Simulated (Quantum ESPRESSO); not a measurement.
# ZnS (F-43m): modes at Γ and the response to a field

Which modes does ZnS (F-43m) have at the zone centre?

Main program and level: Quantum ESPRESSO 7.5; DFT PBE, scalar-relativistic, plane waves, PseudoDojo norm-conserving pseudopotentials.

The database entry behind the starting cell differs from later determinations by our own check (about 0.1 % short), so it need not match the best structure at ambient conditions.

## Step 1: Set-up

It takes space group F-43m (No. 216, cubic). The conventional cell has a = 5.404 Å, b = 5.404 Å, c = 5.404 Å, α = 90.00°, β = 90.00°, γ = 90.00°. Nearest to Zn lie 4 S at 2.34 Å. Nearest to S lie 4 Zn at 2.34 Å. Farther neighbours and most contacts between anions are not listed.

Structure file:

```
CELL_PARAMETERS angstrom
-2.70200 0.00000 2.70200
0.00000 2.70200 2.70200
-2.70200 2.70200 0.00000
ATOMIC_POSITIONS crystal
Zn 0.25000 0.25000 0.25000
S 0.00000 0.00000 0.00000
```

## Step 2: A probe with smearing

Before anything dear is run, a loose run with smearing shows whether this is a metal and how far the cell is from rest.

The input, probe.in:

```
&control
   calculation = 'scf'
   prefix = 'x'
   outdir = './tmp'
   pseudo_dir = './pseudo'
   tprnfor = .true.
   tstress = .true.
   verbosity = 'high'
/
&system
   ibrav = 2
   celldm(1) = 10.21207998
   nat = 2
   ntyp = 2
   ecutwfc = 92.0
   occupations = 'smearing'
   smearing = 'gaussian'
   degauss = 0.01
/
&electrons
   conv_thr = 1.0d-07
   mixing_beta = 0.7
   electron_maxstep = 100
/
ATOMIC_SPECIES
 Zn     65.3800  Zn.upf
 S      32.0600  S.upf
ATOMIC_POSITIONS crystal
 Zn     0.250000000   0.250000000   0.250000000
 S      0.000000000   0.000000000   0.000000000
K_POINTS automatic
 6 6 6 0 0 0
```

On the command line:

```
> OMP_NUM_THREADS=1 mpirun -n 8 pw.x -nk 8 -in probe.in > probe.out
```

What it wrote:

```text
[banners, grids, parts of the stress and lines that vanish by symmetry left out]
Program PWSCF v.7.5
     bravais-lattice index     =            2
     lattice parameter (alat)  =      10.2121  a.u.
[...]
kinetic-energy cutoff     =      92.0000  Ry
     charge density cutoff     =     368.0000  Ry
     scf convergence threshold =      1.0E-07
[...]
Exchange-correlation= PBE
                           (   1   4   3   4   0   0   0)
[...]
24 Sym. Ops. (no inversion) found
[...]
(     0          1          0      )
                  (     0          0          1      )
[...]
(  0.0000000  1.0000000  0.0000000 )
                  (  0.0000000  0.0000000  1.0000000 )
[...]
(     1          0         -1      )
                  (     0          0         -1      )
[...]
(  0.0000000  1.0000000  0.0000000 )
[...]
(    -1          0          1      )
                  (    -1          0          0      )
[...]
(  0.0000000  0.0000000  1.0000000 )
                  (  0.0000000 -1.0000000  0.0000000 )
[...]
number of k points=    16  Gaussian smearing, width (Ry)=  0.0100
[...]
End of self-consistent calculation
[...]
the Fermi energy is     8.6135 ev
!    total energy              =    -440.21064001 Ry
[...]
convergence has been achieved in   6 iterations
[...]
atom    1 type  1   force =     0.00000000   -0.00000000    0.00000000
     atom    2 type  2   force =     0.00000000    0.00000000    0.00000000
[...]
Total force =     0.000000     Total SCF correction =     0.000000
[...]
total   stress  (Ry/bohr**3)                   (kbar)     P=       18.31
[...]
XML data file, charge density, pseudopotentials, collected wavefunctions

   JOB DONE.
```

Wall time 2.7 s (8 MPI ranks of Arm Neoverse V2, shared host); 21 s of CPU time.

Numbers from this step:

```yaml
volume_per_atom: 19.73 Å³
pressure: 1.831 GPa
gap_on_the_k_mesh: 2.112 eV
```

A gap of 2.1 eV opens on this mesh, so the crystal is taken as an insulator; the start stands at 1.8 GPa.

## Step 3: Relaxing the cell and atoms

The relaxation runs at a cutoff a fifth above that of the response, since stress converges more slowly with the basis than frequencies do. Forces and stress are brought to rest with tight thresholds.

The input, relax.in:

```
&control
   calculation = 'vc-relax'
   prefix = 'x'
   outdir = './tmp'
   pseudo_dir = './pseudo'
   tprnfor = .true.
   tstress = .true.
   forc_conv_thr = 2.0d-05
   etot_conv_thr = 1.0d-07
   nstep = 40
/
&system
   ibrav = 2
   celldm(1) = 10.21207998
   nat = 2
   ntyp = 2
   ecutwfc = 110
   occupations = 'fixed'
   nbnd = 15
/
&electrons
   conv_thr = 1.0d-11
   mixing_beta = 0.7
   electron_maxstep = 100
/
&ions
/
&cell
   press_conv_thr = 0.2
/
ATOMIC_SPECIES
 Zn     65.3800  Zn.upf
 S      32.0600  S.upf
ATOMIC_POSITIONS crystal
 Zn     0.250000000   0.250000000   0.250000000
 S      0.000000000   0.000000000   0.000000000
K_POINTS automatic
 10 10 10 0 0 0
```

On the command line:

```
> OMP_NUM_THREADS=1 mpirun -n 8 pw.x -nk 8 -in relax.in > relax.out
```

What it wrote:

```text
[banners, grids, parts of the stress and lines that vanish by symmetry left out]
[banner, memory and clock lines left out]
Program PWSCF v.7.5

[...]
kinetic-energy cutoff     =     110.0000  Ry
     charge density cutoff     =     440.0000  Ry
     scf convergence threshold =      1.0E-11
[...]
energy convergence thresh.=      1.0E-07
     force convergence thresh. =      2.0E-05
     press convergence thresh. =      2.0E-01
     Exchange-correlation= PBE
                           (   1   4   3   4   0   0   0)
[...]
24 Sym. Ops. (no inversion) found
[...]
number of k points=    47
[...]
End of self-consistent calculation
[...]
highest occupied, lowest unoccupied level (ev):     7.3025    9.4155
!    total energy              =    -440.21087915 Ry
[...]
convergence has been achieved in   9 iterations
[...]
atom    1 type  1   force =     0.00000000    0.00000000   -0.00000000
     atom    2 type  2   force =     0.00000000   -0.00000000    0.00000000
     Total force =     0.000000     Total SCF correction =     0.000000
[...]
total   stress  (Ry/bohr**3)                   (kbar)     P=       17.59
[...]
number of bfgs steps    =   0
[...]
CELL_PARAMETERS (alat= 10.21207998)
[...]
ATOMIC_POSITIONS (crystal)
Zn               0.2500000000        0.2500000000        0.2500000000
S                0.0000000000        0.0000000000       -0.0000000000
[...]
New effective cutoffs (rho, wfc):  436.51  109.34
[...]
End of self-consistent calculation
[...]
highest occupied, lowest unoccupied level (ev):     7.1731    9.2474
!    total energy              =    -440.21111084 Ry
[...]
convergence has been achieved in   6 iterations
[...]
atom    1 type  1   force =     0.00000000    0.00000000    0.00000000
     atom    2 type  2   force =    -0.00000000   -0.00000000   -0.00000000
     Total force =     0.000000     Total SCF correction =     0.000000
[...]
total   stress  (Ry/bohr**3)                   (kbar)     P=       10.91
[...]
number of bfgs steps    =   1
[...]
CELL_PARAMETERS (alat= 10.21207998)
[...]
ATOMIC_POSITIONS (crystal)
Zn               0.2500000000        0.2500000000        0.2500000000
S                0.0000000000       -0.0000000000        0.0000000000
[...]
New effective cutoffs (rho, wfc):  433.66  108.63
[...]
End of self-consistent calculation
[...]
highest occupied, lowest unoccupied level (ev):     7.0328    9.0648
!    total energy              =    -440.21124356 Ry
[...]
convergence has been achieved in   7 iterations
[...]
atom    1 type  1   force =     0.00000000   -0.00000000    0.00000000
     atom    2 type  2   force =    -0.00000000    0.00000000   -0.00000000
     Total force =     0.000000     Total SCF correction =     0.000000
[...]
total   stress  (Ry/bohr**3)                   (kbar)     P=        3.87
[...]
number of bfgs steps    =   2
[...]
CELL_PARAMETERS (alat= 10.21207998)
[...]
ATOMIC_POSITIONS (crystal)
[...]
New effective cutoffs (rho, wfc):  432.09  108.23
[...]
End of self-consistent calculation
[...]
highest occupied, lowest unoccupied level (ev):     6.9557    8.9644
!    total energy              =    -440.21126343 Ry
[...]
convergence has been achieved in   7 iterations
[...]
atom    1 type  1   force =    -0.00000000   -0.00000000   -0.00000000
     atom    2 type  2   force =     0.00000000    0.00000000    0.00000000
     Total force =     0.000000     Total SCF correction =     0.000000
[...]
total   stress  (Ry/bohr**3)                   (kbar)     P=        0.10
[...]
number of bfgs steps    =   3
[...]
CELL_PARAMETERS (alat= 10.21207998)
[...]
ATOMIC_POSITIONS (crystal)
[...]
New effective cutoffs (rho, wfc):  432.05  108.22
[...]
End of self-consistent calculation
[...]
highest occupied, lowest unoccupied level (ev):     6.9537    8.9618
!    total energy              =    -440.21126345 Ry
[...]
convergence has been achieved in   6 iterations
[...]
atom    1 type  1   force =    -0.00000000    0.00000000   -0.00000000
     atom    2 type  2   force =     0.00000000   -0.00000000    0.00000000
     Total force =     0.000000     Total SCF correction =     0.000000
[...]
total   stress  (Ry/bohr**3)                   (kbar)     P=        0.00
[...]
bfgs converged in   5 scf cycles and   4 bfgs steps
[...]
End of BFGS Geometry Optimization
     Final enthalpy           =    -440.2112634461 Ry
     File ./tmp/x.bfgs deleted, as requested
[...]
CELL_PARAMETERS (alat= 10.21207998)
[...]
ATOMIC_POSITIONS (crystal)
Zn               0.2500000000        0.2500000000        0.2500000000
S               -0.0000000000       -0.0000000000        0.0000000000
[...]
Final scf calculation at the relaxed structure.
[...]
kinetic-energy cutoff     =     110.0000  Ry
     charge density cutoff     =     440.0000  Ry
     scf convergence threshold =      1.0E-13
[...]
press convergence thresh. =      2.0E-01
     Exchange-correlation= PBE
                           (   1   4   3   4   0   0   0)
[...]
24 Sym. Ops. (no inversion) found
[...]
number of k points=    47
[...]
End of self-consistent calculation
[...]
highest occupied, lowest unoccupied level (ev):     6.9537    8.9618
!    total energy              =    -440.21126487 Ry
[...]
convergence has been achieved in  12 iterations
[...]
atom    1 type  1   force =     0.00000000   -0.00000000   -0.00000000
     atom    2 type  2   force =    -0.00000000    0.00000000    0.00000000
     Total force =     0.000000     Total SCF correction =     0.000000
[...]
total   stress  (Ry/bohr**3)                   (kbar)     P=       -0.00
[...]
XML data file, charge density, pseudopotentials, collected wavefunctions
```

The job ended after 45 s (8 MPI ranks; 6 min of CPU time).

The steps of the relaxation:

```tsv
step	energy less that of the first step (eV)	largest force (eV/Å)	pressure (GPa)	volume (Å³)
1	0.0000	0.0000	1.76	39.45
2	-0.0032	0.0000	1.09	39.81
3	-0.0050	0.0000	0.39	40.20
4	-0.0052	0.0000	0.01	40.42
5	-0.0052	0.0000	0.00	40.43
6	-0.0052	0.0000	0.00	40.43
```

```tsv
conventional cell, symmetrised	before	after	change
a (Å)	5.404	5.448	+0.8 %
b (Å)	5.404	5.448	+0.8 %
c (Å)	5.404	5.448	+0.8 %
volume (Å³/atom)	19.73	20.21	+2.5 %
```

The relaxed structure:

```xyz
2
Lattice="-2.7240 0.0000 2.7240 0.0000 2.7240 2.7240 -2.7240 2.7240 0.0000" Properties=species:S:1:pos:R:3 pbc="T T T"
Zn   -1.3620    1.3620    1.3620
S     0.0000    0.0000    0.0000
```

The last row of the table of steps is pw.x's closing run on a basis chosen anew for the final cell, so its energy can jump.

Numbers from this step:

| Property | Result |
| --- | --- |
| volume per atom | 20.21 Å³ |
| pressure | 0 GPa |
| gap on the k-mesh | 2.008 eV |

The volume changes by +2.5 % from the cell with which this run began.

## Step 4: Ground state

Perturbation theory inherits every error of the wavefunctions, so the threshold is set near the limit of the arithmetic. With a gap, occupations are fixed, which also allows the response to an electric field.

The input, scf.in:

```
&control
   calculation = 'scf'
   prefix = 'x'
   outdir = './tmp'
   pseudo_dir = './pseudo'
   tprnfor = .true.
   tstress = .true.
/
&system
   ibrav = 2
   celldm(1) = 10.29533274
   nat = 2
   ntyp = 2
   ecutwfc = 92.0
   occupations = 'fixed'
   nbnd = 15
/
&electrons
   conv_thr = 1.0d-12
   mixing_beta = 0.7
   electron_maxstep = 100
/
ATOMIC_SPECIES
 Zn     65.3800  Zn.upf
 S      32.0600  S.upf
ATOMIC_POSITIONS crystal
 Zn     0.250000000   0.250000000   0.250000000
 S      0.000000000   0.000000000   0.000000000
K_POINTS automatic
 12 12 12 0 0 0
```

On the command line:

```
> OMP_NUM_THREADS=1 mpirun -n 8 pw.x -nk 8 -in scf.in > scf.out
```

What it wrote:

```text
[banners, grids, parts of the stress and lines that vanish by symmetry left out]
[banner, memory and clock lines left out]
Program PWSCF v.7.5

[...]
kinetic-energy cutoff     =      92.0000  Ry
     charge density cutoff     =     368.0000  Ry
     scf convergence threshold =      1.0E-12
[...]
Exchange-correlation= PBE
                           (   1   4   3   4   0   0   0)
[...]
24 Sym. Ops. (no inversion) found
[...]
number of k points=    72
[...]
End of self-consistent calculation
[...]
highest occupied, lowest unoccupied level (ev):     6.9537    8.9618
!    total energy              =    -440.21125559 Ry
[...]
convergence has been achieved in  11 iterations
[...]
atom    1 type  1   force =     0.00000000    0.00000000   -0.00000000
     atom    2 type  2   force =     0.00000000   -0.00000000    0.00000000
     Total force =     0.000000     Total SCF correction =     0.000000
[...]
total   stress  (Ry/bohr**3)                   (kbar)     P=       -0.02
[...]
XML data file, charge density, pseudopotentials, collected wavefunctions
```

Elapsed: 11 s, on 8 MPI ranks; 86 s of CPU time.

Read from the output:

```yaml
pressure: -0.002 GPa
```

The cell stands at -0.002 GPa, close enough for phonons.

(Part 1 of 3 ends here.)

[Host names and launcher messages were left out of these logs when they were recorded.]

[Logs are printed without paths, hosts, clocks, repeated set-up lines and the standing remarks that a program may print on its own settings, such as how far it seeks lower states.]

[Hosts, paths, dates, database ids (printed as entryN), source tags and the programs' standing remarks are cut or masked in the printed files.]
